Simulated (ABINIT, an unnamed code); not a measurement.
## Rb: heat capacity C_V against temperature, fitted and tested on a withheld row

The database entry behind the starting cell lists a temperature near 78 K, so it need not match the best structure at ambient conditions.

System: Rb, 1 Rb in the cell, space group Im-3m. Cell as run: a = 4.916, b = 4.916, c = 4.916 Å, angles 109.5, 109.5, 109.5°, 1 atoms.

Method: DFT PBE, scalar-relativistic, plane waves, PseudoDojo norm-conserving pseudopotentials (ABINIT 10.8.3). Settings shared by all rows: cutoff 20 Ha, 8×8×8 k-mesh, nonlocal form Legendre, Gaussian occupations, smearing width 0.01 Ha, 4×4×4 q-mesh, DOS mesh 11×11×11. The electron-phonon coupling of Rb (Im-3m) is weak, λ = 0.21 with ω_log = 30 K; the meshes were not tested. λ is 0.21 by tetrahedra on the dense mesh and 0.18 by the unnamed code's sums without a broadening; neither is converged in the meshes. These are harmonic frequencies at zero temperature: anharmonic shifts and linewidths and thermal expansion are left out. The cutoff lies under the value recommended for these files.

Harmonic thermodynamic functions per atom, summed over the density of states scaled to three modes an atom; melting is ignored.

Results; the value marked ? is withheld:

```
temperature (K)  heat capacity C_V (J/mol-atom/K)
              0                              0.00
             50                             23.24
            100                             24.50
            200                             24.83
            300                             24.89
            400                             24.92
            500                             24.92
            600                             24.93
            700                             24.93
            800                             24.94
            900                             24.94
           1000                                 ?
```

**Question.** What heat capacity C_V should the row at temperature = 1000 K hold? Fit a suitable law to the other rows.

**Law.** At high temperature the harmonic heat capacity approaches 3R as C_V = 3R (1 − Θ²/20T² + b/T⁴), a parabola in 1/T², with Θ the second-moment Debye temperature. Only rows above 0.85 × 3R are used. In symbols, C_V = c0 + c1 w + c2 w², w = 10⁴/T², with heat capacity C_V in J/mol-atom/K.

**Fit.** Least squares on 10 rows gives c0 = 24.9428, c1 = -0.44919 and c2 = 0.0058727.

```
temperature (K)         w  computed     fit  computed − fit
             50         4     23.24  23.240           0.000
            100         1     24.50  24.499           0.001
            200      0.25     24.83  24.831          -0.001
            300   0.11111     24.89  24.893          -0.003
            400    0.0625     24.92  24.915           0.005
            500      0.04     24.92  24.925          -0.005
            600  0.027778     24.93  24.930           0.000
            700  0.020408     24.93  24.934          -0.004
            800  0.015625     24.94  24.936           0.004
            900  0.012346     24.94  24.937           0.003
```

The intercept, 24.94, stands against 3R = 24.94 J/(mol K). From the linear term, Θ = √(−20 × 10⁴ c1 / c0) = 60 K.

**Prediction.** At temperature = 1000 K, w = 0.01, so the law predicts 24.938 J/mol-atom/K. The computed value is 24.94 J/mol-atom/K, within one unit of its last digit of the prediction. The row lies beyond the fitted rows, so this is an extrapolation. The miss is of the size of the rounding of the printed values.

Measured cost of this study's runs, whether or not they are used above (ABINIT, PBE, Rb, 1 atom, k-mesh 8×8×8, cutoff 20 Ha), on shared hosts:

| run | q-mesh | hardware | wall time |
| --- | --- | --- | --- |
| single point | – | 4 MPI ranks of Arm Neoverse N1 | 17 s |
| phonons by linear response | 4×4×4 | 4 MPI ranks of Arm Neoverse N1 | 34 min |
| phonon density of states | 4×4×4 | 1 thread of Arm Neoverse N1 | 0.57 s |

Each time is that of one step. Some steps read the files of earlier runs, which need not all be listed here.

[Host names and launcher messages were left out of these logs when they were recorded.]

[Logs are printed without paths, hosts, clocks, repeated set-up lines and the standing remarks that a program may print on its own settings, such as how far it seeks lower states.]

[Hosts, paths, dates, database ids (printed as entryN), source tags and the programs' standing remarks are cut or masked in the printed files.]
